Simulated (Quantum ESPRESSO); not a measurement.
# Collinear magnetic orders of HoS with Quantum ESPRESSO

Wanted: the moments of HoS and the energy of each order that was tried.

Method: PBE with U = 7.5 eV on Ho f (atomic projectors); plane waves with SSSP 1.3 efficiency PBE potentials, no spin-orbit coupling, in Quantum ESPRESSO 7.5.

Report form: the programs' logs are mostly left out.

## (1) Set-up

The structure is cubic, space group Fm-3m (No. 225). Conventional cell: a = 5.465 Å, b = 5.465 Å, c = 5.465 Å, α = 90.00°, β = 90.00°, γ = 90.00°. Ho has 6 S at 2.73 Å nearest. Nearest to S lie 6 Ho at 2.73 Å. Farther neighbours and most contacts between anions are not listed.

Coordinates:

```cif
data_structure
_symmetry_space_group_name_H-M 'Fm-3m'
_symmetry_Int_Tables_number 225
_cell_length_a 5.4650
_cell_length_b 5.4650
_cell_length_c 5.4650
_cell_angle_alpha 90.000
_cell_angle_beta 90.000
_cell_angle_gamma 90.000
_cell_volume 163.22
loop_
_atom_site_label
_atom_site_type_symbol
_atom_site_symmetry_multiplicity
_atom_site_Wyckoff_symbol
_atom_site_fract_x
_atom_site_fract_y
_atom_site_fract_z
_atom_site_occupancy
Ho1 Ho 4 a 0.00000 0.00000 0.00000 1
S1 S 4 b 0.50000 0.00000 0.00000 1
```

The cell comes from the Crystallography Open Database.

## (2) Start 1: ferro +

The signs are those of the starting moments on the seeded atoms, the atoms that are given a moment.

pw.in

```
&CONTROL
  calculation = 'scf'
  prefix = 'pwscf'
  outdir = './tmp'
  pseudo_dir = './pseudo'
  disk_io = 'nowf'
/
&SYSTEM
  ibrav = 0
  celldm(1) = 8
  nat = 2
  ntyp = 2
  ecutwfc = 50
  ecutrho = 400
  nbnd = 22
  occupations = 'smearing'
  smearing = 'fd'
  degauss = 0.00734986
  nspin = 2
  starting_magnetization(1) = 0.1905
  starting_magnetization(2) = 0
/
&ELECTRONS
  conv_thr = 4d-09
  electron_maxstep = 150
  mixing_beta = 0.3
/
ATOMIC_SPECIES
Ho    164.9303 Ho.paw.z_21.atompaw.wentzcovitch.v1.2.upf
S      32.0600 s_pbe_v1.4.uspp.F.UPF
CELL_PARAMETERS alat
   0.0000000000000    0.6454595794425    0.6454595794425
   0.6454595794425    0.0000000000000    0.6454595794425
   0.6454595794425    0.6454595794425    0.0000000000000
ATOMIC_POSITIONS crystal
Ho      0.0000000000    0.0000000000    0.0000000000
S       0.5000000000    0.5000000000    0.5000000000
K_POINTS automatic
8 8 8 0 0 0
HUBBARD {atomic}
U Ho-4f 7.5000
```

Command:

```
OMP_NUM_THREADS=1 mpirun -n 2 pw.x -nk 2 -in pw.in > pw.out
```

The job ended after 5.1 min (2 MPI ranks of Arm Neoverse N1, shared host; peak memory 0.52 GiB).

Spin moment in the atom's sphere by atom:

| atom | spin moment in the atom's sphere (μB) |
| --- | --- |
| Ho1 | 3.08 |
| S2 | -0.02 |

Read from the output:

* smearing term TS: 0.02052 eV
* magnetization: 3.072 μB
* absolute magnetization: 3.154 μB
* final state: ferromagnetic

Spin density in the ac plane of the conventional cell at fractional y = 0.000, with atoms of Ho and S within 0.2 Å of it.

Ten even steps from '0' (0.0 e/Å³) to '9' (4.6 e/Å³), each cell a mean:
```
730000000000016
110000000000001
000000000000000
000000000000000
000000000000000
000000111000000
000000375100000
000000497100000
000000243100000
000000000000000
000000000000000
000000000000000
000000000000000
420000000000013
940000000000017
```
Columns run along a (5.5 Å), rows up along c (5.5 Å), edges of the conventional cell, whose origin can differ from the input's. Atoms in or near the plane, at fractional coordinates: Ho at (0.00, 0.00), Ho at (0.50, 0.50), S at (0.50, 0.00), S at (0.00, 0.50).

Valence density in the ac plane of the conventional cell at fractional y = 0.000, with atoms of Ho and S within 0.2 Å of it. It is the smooth field of the valence electrons, not physical close to the nuclei.

Values in e/Å³, 15 rows by 15 columns, each cell a mean:
```
15  8  2  0  0  1  1  1  1  1  1  0  1  4 13
 6  3  1  0  0  1  1  1  1  1  0  0  0  1  4
 1  1  0  0  0  0  0  1  1  0  0  0  0  0  1
 0  0  0  0  0  0  0  0  0  0  0  0  0  0  0
 1  0  0  0  0  0  0  1  1  0  0  0  0  0  1
 1  1  0  0  0  1  3  5  4  1  0  0  0  1  1
 1  1  1  0  0  2  8 15 12  4  1  0  1  1  1
 1  1  1  0  0  3 11 19 15  5  1  0  1  1  1
 1  1  1  0  0  1  5 11  8  3  0  0  0  1  1
 1  1  0  0  0  0  1  3  2  1  0  0  0  1  1
 0  0  0  0  0  0  0  0  0  0  0  0  0  0  0
 0  0  0  0  0  0  0  0  0  0  0  0  0  0  0
 2  1  0  0  0  0  1  1  1  0  0  0  0  1  2
10  5  1  0  0  1  1  1  1  1  0  0  1  3  8
19 10  2  0  0  1  1  1  1  1  1  0  1  6 15
```
Columns run along a (5.5 Å), rows up along c (5.5 Å), edges of the conventional cell, whose origin can differ from the input's. Atoms in or near the plane, at fractional coordinates: Ho at (0.00, 0.00), Ho at (0.50, 0.50), S at (0.50, 0.00), S at (0.00, 0.50).

## (3) Start 2: antiferro q=(0,1/2,1/2) +−

The cell is doubled to 4 atoms to hold this order. The wavevector q is in fractions of the reciprocal vectors of the crystal's primitive cell, as the cells of these inputs are built from it; moments change sign between cells as cos(2π q·R).

pw.in

```
&CONTROL
  calculation = 'scf'
  prefix = 'pwscf'
  outdir = './tmp'
  pseudo_dir = './pseudo'
  disk_io = 'nowf'
/
&SYSTEM
  ibrav = 0
  celldm(1) = 8
  nat = 4
  ntyp = 3
  ecutwfc = 50
  ecutrho = 400
  nbnd = 36
  occupations = 'smearing'
  smearing = 'fd'
  degauss = 0.00734986
  nspin = 2
  starting_magnetization(1) = 0.1905
  starting_magnetization(2) = -0.1905
  starting_magnetization(3) = 0
/
&ELECTRONS
  conv_thr = 8d-09
  electron_maxstep = 150
  mixing_beta = 0.3
/
ATOMIC_SPECIES
Ho1   164.9303 Ho.paw.z_21.atompaw.wentzcovitch.v1.2.upf
Ho2   164.9303 Ho.paw.z_21.atompaw.wentzcovitch.v1.2.upf
S      32.0600 s_pbe_v1.4.uspp.F.UPF
CELL_PARAMETERS alat
   0.0000000000000    0.6454595794425    0.6454595794425
   1.2909191588850    0.0000000000000    1.2909191588850
   1.2909191588850    0.6454595794425    0.6454595794425
ATOMIC_POSITIONS crystal
Ho1     0.0000000000    0.0000000000    0.0000000000
Ho2     0.0000000000    0.5000000000    0.0000000000
S       0.5000000000    0.0000000000    0.5000000000
S       0.5000000000    0.5000000000    0.5000000000
K_POINTS automatic
8 4 8 0 0 0
HUBBARD {atomic}
U Ho1-4f 7.5000
U Ho2-4f 7.5000
```

The job ended after 39 min (2 MPI ranks; peak memory 1.1 GiB).

Spin moment in the atom's sphere by atom:

| atom | spin moment in the atom's sphere (μB) |
| --- | --- |
| Ho1 | 3.81 |
| Ho2 | -3.06 |
| S3 | 0.00 |
| S4 | -0.01 |

This step gave:

| Item | Value |
| --- | --- |
| smearing term TS | 0.07717 eV |
| magnetization | 0.758 μB |
| absolute magnetization | 6.98 μB |
| final state | ferrimagnetic |

Spin density in the ac plane of the conventional cell at fractional y = 0.000, with atoms of Ho and S within 0.2 Å of it.

Ten even steps from '0' (-4.6 e/Å³) to '9' (5.5 e/Å³), each cell a mean:
```
964444444444457
654444444444445
444444444444444
444444444444444
444444444444444
444444433444444
444444211344444
444444201344444
444444322444444
444444444444444
444444444444444
444444444444444
444444444444444
754444444444446
964444444444458
```
Columns run along a (5.5 Å), rows up along c (5.5 Å), edges of the conventional cell, whose origin can differ from the input's. Atoms in or near the plane, at fractional coordinates: Ho at (0.00, 0.00), Ho at (0.50, 0.50), S at (0.50, 0.00), S at (0.00, 0.50).

Valence density in the ac plane of the conventional cell at fractional y = 0.000, with atoms of Ho and S within 0.2 Å of it. It is the smooth field of the valence electrons, not physical close to the nuclei.

Ten steps, logarithmic in the rise over the least value, from '_' (0 e/Å³) to '@' (19 e/Å³), each cell a mean:
```
@@%%==....----------::..--**@@
##++--....::--------..__..==**
--::..____..::::::..______..--
....________......__________..
::::..______::----..______..::
----::..__::++##**==..__..----
------....++%%@@%%**--..::----
------..::++%%@@@@##--..::----
----::....==##%%%%++::..::----
----..____..==++++::____..::--
::..________..::..________....
....________........________..
++--..____..::----::..__..::==
%%##--....----------::..::++%%
@@%%++..::----------::..--##@@
```
Columns run along a (5.5 Å), rows up along c (5.5 Å), edges of the conventional cell, whose origin can differ from the input's. Atoms in or near the plane, at fractional coordinates: Ho at (0.00, 0.00), Ho at (0.50, 0.50), S at (0.50, 0.00), S at (0.00, 0.50).

## (4) Start 3: antiferro q=(0,0,1/2) +−

This order needs a doubled cell of 4 atoms.

Changes to pw.in since step 3:

```diff
@@ -34,11 +34,11 @@
    0.0000000000000    0.6454595794425    0.6454595794425
-   1.2909191588850    0.0000000000000    1.2909191588850
-   1.2909191588850    0.6454595794425    0.6454595794425
+   0.6454595794425    0.0000000000000    0.6454595794425
+   1.2909191588850    1.2909191588850    0.0000000000000
 ATOMIC_POSITIONS crystal
 Ho1     0.0000000000    0.0000000000    0.0000000000
-Ho2     0.0000000000    0.5000000000    0.0000000000
-S       0.5000000000    0.0000000000    0.5000000000
-S       0.5000000000    0.5000000000    0.5000000000
+Ho2     0.0000000000    0.0000000000    0.5000000000
+S       0.5000000000    0.5000000000    0.2500000000
+S       0.5000000000    0.5000000000    0.7500000000
 K_POINTS automatic
-8 4 8 0 0 0
+8 8 4 0 0 0
 HUBBARD {atomic}
```

Run time: 54 min. Hardware: 2 MPI ranks; peak memory 1.1 GiB.

Residual by cycle:

cycle, log10 residual and a bar from the least value:
```
        1        1.9 ##############################
       13        0.8 ###############
       25        0.5 ###########
       37        0.6 ############
       49        0.8 ###############
       61        0.8 ###############
       73        0.0 ###
       85        1.2 ####################
       97       -0.3 
      109       -0.3 
      121        0.9 ################
      133        0.5 ###########
```

The run was cut off at its time limit.

After 133 cycles the residual stands at 3.5.

## (5) The states side by side

An order is kept where moments of 0.15 μB or more survive with the typed signs; meshes match where a doubled cell samples the same k points as the first cell.

Ferrimagnetic means that a moment over 0.15 μB on a transition or rare-earth metal, induced ones included, opposes the net moment. Orders:

| start | final state | typed order kept | energy over the lowest (meV a seeded atom) | largest site moment (μB) | net moment (μB a cell of the first run) | mesh matched | CPU time (s) |
| --- | --- | --- | --- | --- | --- | --- | --- |
| ferro + | ferromagnetic | yes | 0 | 3.082 | 3.072 | yes | 607.9 |
| antiferro q=(0,1/2,1/2) +- | ferrimagnetic | yes | 355 | 3.808 | 0.3791 | yes | 4736 |

## (6) Fillings of the first corrected shells

| start | type | spin | occupation numbers |
| --- | --- | --- | --- |
| ferro + | Ho | up | 0.992 0.992 0.992 0.997 0.998 0.998 0.998 |
| ferro + | Ho | down | 0.001 0.001 0.001 0.957 0.957 0.957 0.990 |
| antiferro q=(0,1/2,1/2) +- | Ho1 | up | 1.001 1.001 1.001 1.002 1.002 1.002 1.002 |
| antiferro q=(0,1/2,1/2) +- | Ho1 | down | 0.003 0.006 0.112 0.112 0.999 0.999 1.000 |
| antiferro q=(0,1/2,1/2) +- | Ho2 | up | 0.001 0.001 0.002 0.960 0.969 0.969 0.988 |
| antiferro q=(0,1/2,1/2) +- | Ho2 | down | 0.991 0.991 0.991 0.996 0.998 0.998 0.998 |

## (7) Results

```yaml
moments_largest_by_run: 3.08, 3.81 μB
spread_of_the_energies_of_the_runs_with_moments: 355 meV a seeded atom
```

In words: Under a U these runs seem to end in unlike orbital states: the fillings of their corrected shells differ, or their energies lie too far apart for exchange alone. The differences are then no exchange energies, and the ranking says little of the magnetic order. Seeding all runs from one set of occupation matrices is the usual remedy. Open 4f shells have many stationary orbital fillings, so the state need not be the lowest, and spin-only moments miss the orbital part. Energies are free energies at an electronic temperature of 1160 K, which lowers moments and differences where the moments are itinerant.

[Logs and program files are shortened in this print: banners, set-up blocks, solver, clock and traceback lines can be left out without a mark of their own.]

[Logs are printed without paths, hosts, clocks, repeated set-up lines and the standing remarks that a program may print on its own settings, such as how far it seeks lower states.]

[Hosts, paths, dates, database ids (printed as entryN), source tags and the programs' standing remarks are cut or masked in the printed files.]

[Where a cell is said to come from a database of computed structures, the database is the Materials Project.]
